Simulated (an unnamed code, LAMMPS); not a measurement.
**Molecular dynamics of glassy 68GeO2-32ZnO (mol %) (91 atoms)**

Aim: follow glassy 68GeO2-32ZnO (mol %) (91 atoms) for a short time with forces from DFT, then look at structure and electrons in the last frame.

Main program and level: unnamed code; Kohn-Sham DFT, PBE, PAW (set soft_2), plane waves.

### 1. Starting point

The cell holds 91 atoms: 23 Ge, 11 Zn and 57 O. Its edges and angles: a = 10.832 Å, b = 10.832 Å, c = 10.832 Å, α = 90.0°, β = 90.0°, γ = 90.0°. 91 atoms (23 Ge, 11 Zn, 57 O) placed at random at 4 g/cm³, melted at 4000 K for 10 ps at fixed volume with the Morse and Coulomb pair potential with partial charges (Pedone, Malavasi, Menziani, Cormack and Segre, J. Phys. Chem. B 110, 11780 (2006)). Quenched from 4000 K to 300 K at 50 K/ps and fixed volume, held 10 ps at zero pressure, then minimised at fixed cell.

What the set-up can't give: The quench rate of 50 K/ps far exceeds what a furnace or splat quench reaches, so expect more defects and frozen-in strain than in a real sample. The starting topology of bonds comes from the classical model. The Brillouin zone is sampled at Γ only, in a cell whose shortest periodic width is 11 Å.

### 2. How the cell was made

A classical potential supplies the starting structure, since it reaches far longer times than DFT.

This step: classical MD, Morse and Coulomb pair potential with partial charges (Pedone, Malavasi, Menziani, Cormack and Segre, J. Phys. Chem. B 110, 11780 (2006)) (LAMMPS 22 Jul 2025 - Update 4).

Contents of in.lmp:

```
# melt-quench of Ge23Zn11O57
units metal
atom_style charge
boundary p p p
region box block 0 11.1108 0 11.1108 0 11.1108
create_box 3 box
mass 1 72.6300   # Ge
mass 2 65.3800   # Zn
mass 3 15.9990   # O
create_atoms 1 random 23 646527 NULL overlap 1.5 maxtry 2000
create_atoms 2 random 11 646534 NULL overlap 1.5 maxtry 2000
create_atoms 3 random 57 646541 NULL overlap 1.5 maxtry 2000
pair_style hybrid/overlay pedone 5.5 coul/long 8.0
pair_coeff * * coul/long
pair_coeff 1 3 pedone 0.158118 2.294230 2.261313 5   # Ge-O
pair_coeff 2 3 pedone 0.001221 3.150679 2.851850 1   # Zn-O
pair_coeff 3 3 pedone 0.042395 1.379316 3.618701 22   # O-O
set type 1 charge 2.4
set type 2 charge 1.2
set type 3 charge -1.2
kspace_style pppm 1.0e-4
neigh_modify delay 0 every 1 check yes
thermo_style custom step time temp pe press density
thermo_modify norm yes
timestep 0.002
thermo 100
min_style cg
minimize 1e-4 1e-4 200 2000
reset_timestep 0
velocity all create 4000 646528 mom yes dist gaussian
fix lim all nve/limit 0.05
fix lan all langevin 4000 4000 0.2 646529 zero yes
thermo 500
run 1000 post no
# [... 10 lines left out ...]
thermo 1666
fix md all npt temp 300 300 0.2 iso 0 0 2
run 5000 post no
unfix md
thermo 100
min_style cg
minimize 0 1e-3 2000 20000
write_dump all custom glass.dump id type xs ys zs modify sort id
```

Launch:

```bash
> lmp -in in.lmp -log none -nocite
```

Numbers of over 12 decimals in the logs are rounded to 6 here.

What it wrote:

```text
LAMMPS (22 Jul 2025 - Update 4)
Created orthogonal box = (0 0 0) to (11.1108 11.1108 11.1108)
Created 23 atoms
Created 11 atoms
Created 57 atoms
PPPM initialization ...
  G vector (1/distance) = 0.3806745
  grid = 12 12 12
  estimated relative force accuracy = 6.1164034e-05
   Step          Time           Temp          PotEng         Press         Density
         0   0              0             -2.679621       561941.11      3.9970468
        69   0.138          0             -14.219282     -20263.786      3.9970468
Loop on 1 MPI rank(s) for 69 steps with 91 atoms
Minimization stats:
  Stopping criterion = energy tolerance
  Energy initial, next-to-last, final =
     -2.67962103591884  -14.2178668731416  -14.2192817514255
  Force two-norm initial, final = 285.77714 2.6500798
  Iterations, force evaluations = 69 86
   Step          Time           Temp          PotEng         Press         Density
[... 12 lines left out ...]
[... 1 line left out ...]
Loop on 1 MPI rank(s) for 5000 steps with 91 atoms
   Step          Time           Temp          PotEng         Press         Density
[... 12 lines left out ...]
Loop on 1 MPI rank(s) for 37000 steps with 91 atoms
   Step          Time           Temp          PotEng         Press         Density
[... 3 lines left out ...]
     46648   93.296         348.60899     -14.446164     -7370.9437      4.1714998
     48000   96             308.60384     -14.444666      11808.116      4.3138435
Loop on 1 MPI rank(s) for 5000 steps with 91 atoms
   Step          Time           Temp          PotEng         Press         Density
     48000   96             308.60384     -14.444661      11810.815      4.3138435
     48022   96.044         308.60384     -14.488115      6420.1857      4.3138435
Loop on 1 MPI rank(s) for 22 steps with 91 atoms
Minimization stats:
  Stopping criterion = linesearch alpha is zero
  Energy initial, next-to-last, final =
     -14.4446613397973  -14.4881147711639  -14.4881147711639
  Force two-norm initial, final = 13.396624 0.33259522
  Iterations, force evaluations = 22 77
```

### 3. Dynamics started at 400 K

A Nosé–Hoover thermostat steers the temperature while disturbing the dynamics little. The time step is 1.0 fs.

Contents of input.yaml:

```yaml
crystal:
  lattice:
    - [10.83187, 0.0, 0.0]
    - [0.0, 10.83187, 0.0]
    - [0.0, 0.0, 10.83187]
  atoms:
    - { symbol: Ge, position: [0.42711, 0.64984, 0.74835] }
    - { symbol: Ge, position: [0.96055, 0.11912, 0.61799] }
    - { symbol: Ge, position: [0.32245, 0.65673, 0.3369] }
    - { symbol: Ge, position: [0.98824, 0.78171, 0.59305] }
    - { symbol: Ge, position: [0.63028, 0.46778, 0.13202] }
    - { symbol: Ge, position: [0.81019, 0.10739, 0.16527] }
    - { symbol: Ge, position: [0.10343, 0.23582, 3.0e-05] }
    - { symbol: Ge, position: [0.26522, 0.90581, 0.67039] }
    - { symbol: Ge, position: [0.74273, 0.58099, 0.38374] }
    - { symbol: Ge, position: [0.22692, 0.11871, 0.26446] }
    - { symbol: Ge, position: [0.80598, 0.38026, 0.60643] }
    - { symbol: Ge, position: [0.15626, 0.50874, 0.96902] }
    - { symbol: Ge, position: [0.90678, 0.01272, 0.89908] }
    - { symbol: Ge, position: [0.7348, 0.7277, 0.77359] }
    - { symbol: Ge, position: [0.09276, 0.81096, 0.03792] }
    - { symbol: Ge, position: [0.98874, 0.94442, 0.35644] }
    - { symbol: Ge, position: [0.06834, 0.49134, 0.67544] }
    - { symbol: Ge, position: [0.60071, 0.20542, 0.84242] }
    - { symbol: Ge, position: [0.48185, 0.08979, 0.58199] }
    - { symbol: Ge, position: [0.44561, 0.70181, 0.04955] }
    - { symbol: Ge, position: [0.01869, 0.66718, 0.295] }
    - { symbol: Ge, position: [0.53294, 0.07467, 0.28972] }
    - { symbol: Ge, position: [0.55509, 0.82002, 0.44611] }
    - { symbol: Zn, position: [0.25814, 0.17034, 0.75762] }
    - { symbol: Zn, position: [0.38798, 0.3382, 0.97484] }
    - { symbol: Zn, position: [0.93023, 0.40735, 0.15324] }
    - { symbol: Zn, position: [0.16179, 0.42415, 0.3749] }
    - { symbol: Zn, position: [0.47892, 0.37265, 0.66304] }
    - { symbol: Zn, position: [0.22505, 0.2614, 0.54116] }
    - { symbol: Zn, position: [0.63352, 0.95029, 0.98374] }
    - { symbol: Zn, position: [0.81767, 0.43135, 0.89212] }
    - { symbol: Zn, position: [0.36884, 0.97859, 0.96516] }
    - { symbol: Zn, position: [0.71325, 0.97416, 0.68482] }
    - { symbol: Zn, position: [0.36112, 0.39213, 0.20851] }
    - { symbol: O, position: [0.10979, 0.16127, 0.64845] }
    - { symbol: O, position: [0.29643, 0.9995, 0.79586] }
    - { symbol: O, position: [0.49799, 0.32388, 0.84019] }
    - { symbol: O, position: [0.654, 0.49149, 0.28838] }
    - { symbol: O, position: [0.58722, 0.92357, 0.56371] }
    - { symbol: O, position: [0.98695, 0.88131, 0.93976] }
    - { symbol: O, position: [0.53587, 0.09811, 0.9423] }
    - { symbol: O, position: [0.90364, 0.2308, 0.17262] }
    - { symbol: O, position: [0.51008, 0.3646, 0.11452] }
    - { symbol: O, position: [0.33997, 0.77233, 0.70006] }
    - { symbol: O, position: [0.77101, 0.44015, 0.07051] }
    - { symbol: O, position: [0.55834, 0.91953, 0.32026] }
    - { symbol: O, position: [0.3618, 0.6909, 0.18485] }
    - { symbol: O, position: [0.49135, 0.84908, 0.01865] }
    - { symbol: O, position: [0.38261, 0.09251, 0.23988] }
    - { symbol: O, position: [0.97704, 0.79858, 0.43075] }
    - { symbol: O, position: [0.2214, 0.24566, 0.36228] }
    - { symbol: O, position: [0.65496, 0.37712, 0.63709] }
    - { symbol: O, position: [0.04793, 0.50631, 0.25698] }
    - { symbol: O, position: [0.85988, 0.63801, 0.29476] }
    - { symbol: O, position: [0.84112, 0.78264, 0.65867] }
    - { symbol: O, position: [0.16863, 0.68084, 0.36018] }
    - { symbol: O, position: [0.39307, 0.52411, 0.66655] }
    - { symbol: O, position: [0.74479, 0.26051, 0.86439] }
    - { symbol: O, position: [0.3952, 0.64505, 0.90732] }
    - { symbol: O, position: [0.95293, 0.01969, 0.4957] }
    - { symbol: O, position: [0.13147, 0.00586, 0.32056] }
    - { symbol: O, position: [0.27414, 0.45308, 0.05955] }
    - { symbol: O, position: [0.56894, 0.60548, 0.08085] }
    - { symbol: O, position: [0.66237, 0.70436, 0.43896] }
    - { symbol: O, position: [0.41843, 0.74139, 0.42835] }
    - { symbol: O, position: [0.87982, 0.99685, 0.25673] }
    - { symbol: O, position: [0.66031, 0.12367, 0.21216] }
    - { symbol: O, position: [0.32803, 0.49833, 0.34291] }
    - { symbol: O, position: [0.8159, 0.4916, 0.49224] }
    - { symbol: O, position: [0.0473, 0.38847, 0.0059] }
    - { symbol: O, position: [0.35184, 0.98973, 0.56354] }
    - { symbol: O, position: [0.23512, 0.25274, 0.91057] }
    - { symbol: O, position: [0.11086, 0.8745, 0.64217] }
    - { symbol: O, position: [0.16837, 0.18093, 0.13216] }
    - { symbol: O, position: [0.92356, 0.42425, 0.71063] }
    - { symbol: O, position: [0.03813, 0.63692, 0.62477] }
    - { symbol: O, position: [0.38025, 0.21742, 0.62602] }
    - { symbol: O, position: [0.86577, 0.23724, 0.57436] }
    [... 7 atom lines left out ...]
    - { symbol: O, position: [0.7999, 0.0362, 0.01903] }
    - { symbol: O, position: [0.01019, 0.13097, 0.93149] }
    - { symbol: O, position: [0.03339, 0.7884, 0.18626] }
    - { symbol: O, position: [0.52851, 0.13543, 0.43733] }
    - { symbol: O, position: [0.71657, 0.87392, 0.84054] }
    - { symbol: O, position: [0.5894, 0.11513, 0.70514] }
kpoints:
  mp_grid: { grid: [1, 1, 1] }
hamiltonian:
  xc: pbe
scf:
  occupations: { method: fixed }
output:
  forces: true
  stress: true
md:
  timestep: 1.0
  n_steps: 131
  ensemble: nvt_nose_hoover
  temperature: 400
  initial_velocities: maxwell_boltzmann
  seed: 9534
```

Launch:

```bash
> dft run input.yaml --threads 4 --pin off --max-ram 8192MiB --backend cpu --events-out ev --progress --plain --runs-dir out
```

What it wrote:

```text
Warning: md: disabling space-group detection — thermal motion breaks the input geometry's symmetry, so no spatial operation reduces the k-mesh or symmetrises the density; time reversal is kept, so that k and −k are solved as one point where they differ and the mesh holds both, and exact exchange and, on two spinor components, a DFT+U term hold to it where the run has them: [...]
Warning: output.stress: scf.convergence.dr2_threshold = 9.1e-8 eV (the default of an md: trajectory) is looser than the 9.1e-9 eV advised for a printed stress (1e-10 eV for each atom of the cell: 91). What an SCF threshold leaves in a stress goes as its square root, and in the free energy as the threshold itself, and one threshold admits the most on a small cell: [...]
Engine: dft, x86_64-unknown-linux-gnu
Pseudopotentials: kind: paw
Pseudopotential: Ge, paw, valence charge 14, recommended cutoff 420 eV (normal), Ge.paw
Pseudopotential: Zn, paw, valence charge 12, recommended cutoff 420 eV (normal), Zn.paw
Pseudopotential: O, paw, valence charge 6, recommended cutoff 420 eV (normal), O.paw
[... 5 lines on functional and potentials left out ...]
Crystal: 91 atoms, lattice volume = 1270.897 Å³
Basis set: ecut = 420 eV, 24837 PW (Γ), exchange–correlation on 150×150×150 points (8 copies of the dense FFT grid, shifted against one another)
Bands: 489, of which v1, the nominal top of the filled ones, is band 398 counted from 1 (397 counted from 0)
Symmetry: 1 space group operations
k-points: 1
[... 7 lines on functional and potentials left out ...]
Initial density: superposition of atomic densities (neutral atoms: chi_scale 0, normalization atom), corrected by the library's trained network
Initial wavefunctions: pseudopotential atomic-orbital guess
Functional: x = pbe(κ = 0.804, μ = 0.219515), c = pbe(β = 0.066725)
SCF iter   1: F=—  HF=-167620.663270 eV  |F-HF|=—  |Δ(HF+E_count)|=         —  Δρ=2.74e-3  dr2=1.06e-1  ethr=1.77e-3  ⟨swp⟩=5.0  Hψ=1529  notcnv=0  defer=89
preconditioner: auto → Resta (q_TF=auto, 2.524 Å⁻¹)  ε∞=3.4  [insulator: Δε(μ)=1.348 eV  Ē_g=19.080 eV  n_scr=340 (ndim 8)  ℏωp=29.4 eV  f_vac=0.200  ε∞_Penn≈3.4]
SCF iter   2: F=—  HF=-167620.665164 eV  |F-HF|=—  |Δ(HF+E_count)|=   1.89e-3  Δρ=1.48e-3  dr2=2.47e-2  ethr=1.33e-5  ⟨swp⟩=2.0  Hψ=816  notcnv=0  defer=89
SCF iter   3: F=—  HF=-167620.665779 eV  |F-HF|=—  |Δ(HF+E_count)|=   6.15e-4  Δρ=6.50e-4  dr2=7.18e-3  ethr=3.10e-6  ⟨swp⟩=2.0  Hψ=654  notcnv=0  defer=89
SCF iter   4: F=—  HF=-167620.665020 eV  |F-HF|=—  |Δ(HF+E_count)|=   7.59e-4  Δρ=1.95e-4  dr2=5.55e-4  ethr=9.02e-7  ⟨swp⟩=2.0  Hψ=642  notcnv=0  defer=89
SCF iter   5: F=—  HF=-167620.665131 eV  |F-HF|=—  |Δ(HF+E_count)|=   1.11e-4  Δρ=1.24e-4  dr2=1.77e-4  ethr=6.97e-8  ⟨swp⟩=2.0  Hψ=659  notcnv=0  defer=87
SCF iter   6: F=—  HF=-167620.665119 eV  |F-HF|=—  |Δ(HF+E_count)|=   1.20e-5  Δρ=3.37e-5  dr2=1.41e-5  ethr=2.22e-8  ⟨swp⟩=2.0  Hψ=659  notcnv=0  defer=83
SCF iter   7: F=—  HF=-167620.663133 eV  |F-HF|=—  |Δ(HF+E_count)|=   1.99e-3  Δρ=1.82e-5  dr2=3.83e-6  ethr=1.77e-9  ⟨swp⟩=2.0  Hψ=887  notcnv=0  defer=83
SCF iter   8: F=—  HF=-167620.663135 eV  |F-HF|=—  |Δ(HF+E_count)|=   1.85e-6  Δρ=7.49e-6  dr2=7.15e-7  ethr=4.81e-10  ⟨swp⟩=2.0  Hψ=777  notcnv=0  defer=83
SCF iter   9: F=—  HF=-167620.663136 eV  |F-HF|=—  |Δ(HF+E_count)|=   5.20e-7  Δρ=3.13e-6  dr2=1.30e-7  ethr=8.98e-11  ⟨swp⟩=2.0  Hψ=771  notcnv=0  defer=83
SCF iter  10: F=-167620.663136 eV  HF=-167620.663136 eV  |F-HF|=1.38e-8  |Δ(HF+E_count)|=   5.96e-8  Δρ=1.43e-6  dr2=2.66e-8  ethr=1.14e-11  ⟨swp⟩=4.0  Hψ=1469  notcnv=0
SCF 1 converged in 10 iterations: F = -167620.663136 eV  dr2 = 2.66e-8
[... from here on, the SCF cycles and remarks between the steps are left out, and one step in 2 is shown ...]
[...]
md step    11: t =    11.00 fs  T =   522.0 K  F+E_penalty+E_count = -167622.08663359 eV  E_kin = 6.072196 eV  conserved = -167616.01136490 eV  P_inst = 5.6733 GPa  (4 SCF iters)
md step    13: t =    13.00 fs  T =   558.0 K  F+E_penalty+E_count = -167622.51053813 eV  E_kin = 6.491240 eV  conserved = -167616.01268109 eV  P_inst = 4.8380 GPa  (4 SCF iters)
md step    15: t =    15.00 fs  T =   582.7 K  F+E_penalty+E_count = -167622.80457345 eV  E_kin = 6.778951 eV  conserved = -167616.01316475 eV  P_inst = 3.9801 GPa  (4 SCF iters)
md step    17: t =    17.00 fs  T =   593.3 K  F+E_penalty+E_count = -167622.93535886 eV  E_kin = 6.901645 eV  conserved = -167616.01273424 eV  P_inst = 3.1362 GPa  (4 SCF iters)
md step    19: t =    19.00 fs  T =   591.6 K  F+E_penalty+E_count = -167622.92582288 eV  E_kin = 6.881795 eV  conserved = -167616.01178748 eV  P_inst = 2.3273 GPa  (3 SCF iters)
md step    21: t =    21.00 fs  T =   582.4 K  F+E_penalty+E_count = -167622.83222121 eV  E_kin = 6.775283 eV  conserved = -167616.01089819 eV  P_inst = 1.5617 GPa  (4 SCF iters)
md step    23: t =    23.00 fs  T =   570.4 K  F+E_penalty+E_count = -167622.70867088 eV  E_kin = 6.636077 eV  conserved = -167616.01051262 eV  P_inst = 0.8437 GPa  (4 SCF iters)
md step    25: t =    25.00 fs  T =   557.8 K  F+E_penalty+E_count = -167622.57952626 eV  E_kin = 6.488723 eV  conserved = -167616.01072671 eV  P_inst = 0.1807 GPa  (3 SCF iters)
[...]
md step   123: t =   123.00 fs  T =   471.1 K  F+E_penalty+E_count = -167622.94200281 eV  E_kin = 5.480890 eV  conserved = -167616.01121278 eV  P_inst = -0.0017 GPa  (4 SCF iters)
md step   125: t =   125.00 fs  T =   457.1 K  F+E_penalty+E_count = -167622.80360267 eV  E_kin = 5.318088 eV  conserved = -167616.01093132 eV  P_inst = 0.1183 GPa  (3 SCF iters)
md step   127: t =   127.00 fs  T =   446.8 K  F+E_penalty+E_count = -167622.70694151 eV  E_kin = 5.197951 eV  conserved = -167616.01104130 eV  P_inst = 0.2161 GPa  (3 SCF iters)
md step   129: t =   129.00 fs  T =   439.9 K  F+E_penalty+E_count = -167622.64900718 eV  E_kin = 5.117472 eV  conserved = -167616.01136932 eV  P_inst = 0.2905 GPa  (3 SCF iters)
md step   131: t =   131.00 fs  T =   435.0 K  F+E_penalty+E_count = -167622.61310985 eV  E_kin = 5.060096 eV  conserved = -167616.01163207 eV  P_inst = 0.3465 GPa  (9 SCF iters)
SCF converged after 9 iterations
Free energy (F): -167622.613110 eV
Harris-Foulkes:  -167622.613110 eV  (|F-HF|=9.31e-9)
Internal energy: -167622.613110 eV  (E = F + TS)
E sigma→0 (E₀):  -167622.613110 eV
Fermi energy:    4.857231 eV
--- Per-component energies (eV) ---
  E_band       = -5449.435234
  E_kinetic    = 13947.407286
  E_local      = -110748.444022  (includes V_loc(G=0)·N_el)
  E_nonlocal   = 19337.139229
  E_hartree    = 46637.351243
  E_xc         = -7383.659605
  E_vxc        = -7340.096918  (∫ρ·V_xc dr)
  E_paw        = -75772.163722  (= ΣΔE_a)
  E_vpaw       = -13920.279551  (= ΣTr[D̂ρ^β])
  E_aug_tail   = 0.140752  (compensation charges beyond the density's cutoff)
  E_ewald      = -53640.384271
  E_smearing   = -0.000000  (= −TS)
  E_closure    = 0.000000  (closes the sum)
  Σ components = -167622.613110   (vs F -167622.613110, Δ=0.00e0)
--- Forces (eV/Å), atoms counted from 1 ---
  atom   1  Ge     1.06858136    -1.11510583    -1.03070998
  atom   2  Ge     1.08735470    -0.84819918    -0.44437901
  atom   3  Ge     0.35049618     1.16763788    -2.57004091
  atom   4  Ge    -1.12480997     2.14470967     0.22849467
  atom   5  Ge    -1.01817475     1.18827997     0.35902908
  atom   6  Ge     1.22551784     1.04232528     1.66995834
  atom   7  Ge    -0.95306153    -1.71815846     1.14364818
  atom   8  Ge    -1.13100384    -2.71520341     0.27274374
  atom   9  Ge    -0.19414772    -0.23050445     1.93351066
  atom  10  Ge    -1.12855788    -0.21946722    -0.71174859
  atom  11  Ge    -0.67971897     1.52685213     0.82173351
  atom  12  Ge     0.99656666     2.29584650     0.33875066
  atom  13  Ge     0.54151248     1.10076996     1.82660794
  atom  14  Ge    -0.21869095    -1.13905209     0.06800205
[...]
atom  90  O      0.64393133    -0.64419788    -0.43671610
  atom  91  O     -0.27549925    -0.52340402    -1.92293983
  max |Σ_I F_I| component: 1.71e-5 eV/Å
--- Stress (GPa, compression-positive) ---
       -1.096779      -1.457583      -1.091447
       -1.457583       0.407522       0.098723
       -1.091447       0.098722       0.438777
  P = ⅓ Tr σ = -0.0835 GPa (-0.835 kbar)
--- MD trajectory: 131 steps, t = 0.0 → 131.0 fs ---
  final state: T = 435.0 K   F+E_penalty+E_count = -167622.61310985 eV   E_kin = 5.060096 eV
  conserved energy: peak-to-peak 5.827e-3 eV (6.403e-5 eV/atom) over 131.0 fs
```

Wall time 25 min (4 threads of AMD EPYC 7R43, shared host); peak memory 2.1 GiB; 1.5 h of CPU time.

The program notes that the SCF threshold is loose for the stress and it switched symmetry off.

The trajectory, sampled:

```csv
time (fs),T (K),potential (meV/atom),conserved (meV/atom)
0.0,400,0.0,0.00
9.0,482,-10.5,0.00
17.0,593,-25.0,-0.03
26.0,551,-20.3,-0.01
35.0,438,-6.9,0.00
44.0,413,-4.6,0.01
52.0,513,-18.4,-0.03
61.0,495,-17.6,0.00
70.0,487,-18.2,-0.02
79.0,450,-14.9,0.00
87.0,497,-22.3,-0.02
96.0,508,-25.3,-0.01
105.0,499,-25.8,-0.02
114.0,517,-29.5,-0.03
122.0,479,-25.9,-0.02
131.0,435,-21.4,-0.02
```

Mean square displacement from the first frame to the last: Ge 0.025 Å², Zn 0.14 Å², O 0.11 Å².

Mean square displacement against time lag:

```csv
time lag (fs),Ge (Å²),O (Å²),Zn (Å²)
1.0,1.4e-5,8.3e-5,1.6e-5
3.0,1.3e-4,7.4e-4,1.4e-4
6.0,5.1e-4,0.00293,5.7e-4
9.0,0.00112,0.00642,0.00129
11.0,0.00164,0.00938,0.00191
14.0,0.00258,0.0145,0.00309
17.0,0.00367,0.0203,0.00452
19.0,0.00446,0.0243,0.00561
22.0,0.00571,0.0304,0.00744
25.0,0.00702,0.0363,0.00949
28.0,0.00835,0.0419,0.0118
30.0,0.00924,0.0453,0.0134
33.0,0.0106,0.0500,0.0159
36.0,0.0118,0.0542,0.0187
38.0,0.0127,0.0566,0.0205
41.0,0.0138,0.0599,0.0235
44.0,0.0150,0.0627,0.0266
47.0,0.0160,0.0650,0.0297
49.0,0.0167,0.0663,0.0319
52.0,0.0176,0.0681,0.0352
55.0,0.0185,0.0696,0.0385
57.0,0.0190,0.0704,0.0408
60.0,0.0196,0.0715,0.0442
63.0,0.0202,0.0725,0.0477
66.0,0.0207,0.0735,0.0513
```

Over the second half of 131 fs the temperature averages 487 K with swings of 26 K r.m.s. The conserved energy stays within 0.064 meV/atom, peak to peak. From first frame to last Zn has the largest mean square displacement, 0.14 Å² at the end; the farthest move is 0.72 Å. The mean temperature of 487 K lies well off the 400 K of the input, so the thermostat hasn't yet brought the run to equilibrium. The count of bonds goes from 137 in the first frame to 139 in the last, by one set of cutoffs: 1 pairs passed out of them and 3 came within. The run spans 0.13 ps, too short for its means to be equilibrium values.

(Part 1 of 3 ends here.)

[Logs are printed without paths, hosts, clocks, repeated set-up lines and the standing remarks that a program may print on its own settings, such as how far it seeks lower states.]

[Hosts, paths, dates, database ids (printed as entryN), source tags and the programs' standing remarks are cut or masked in the printed files.]
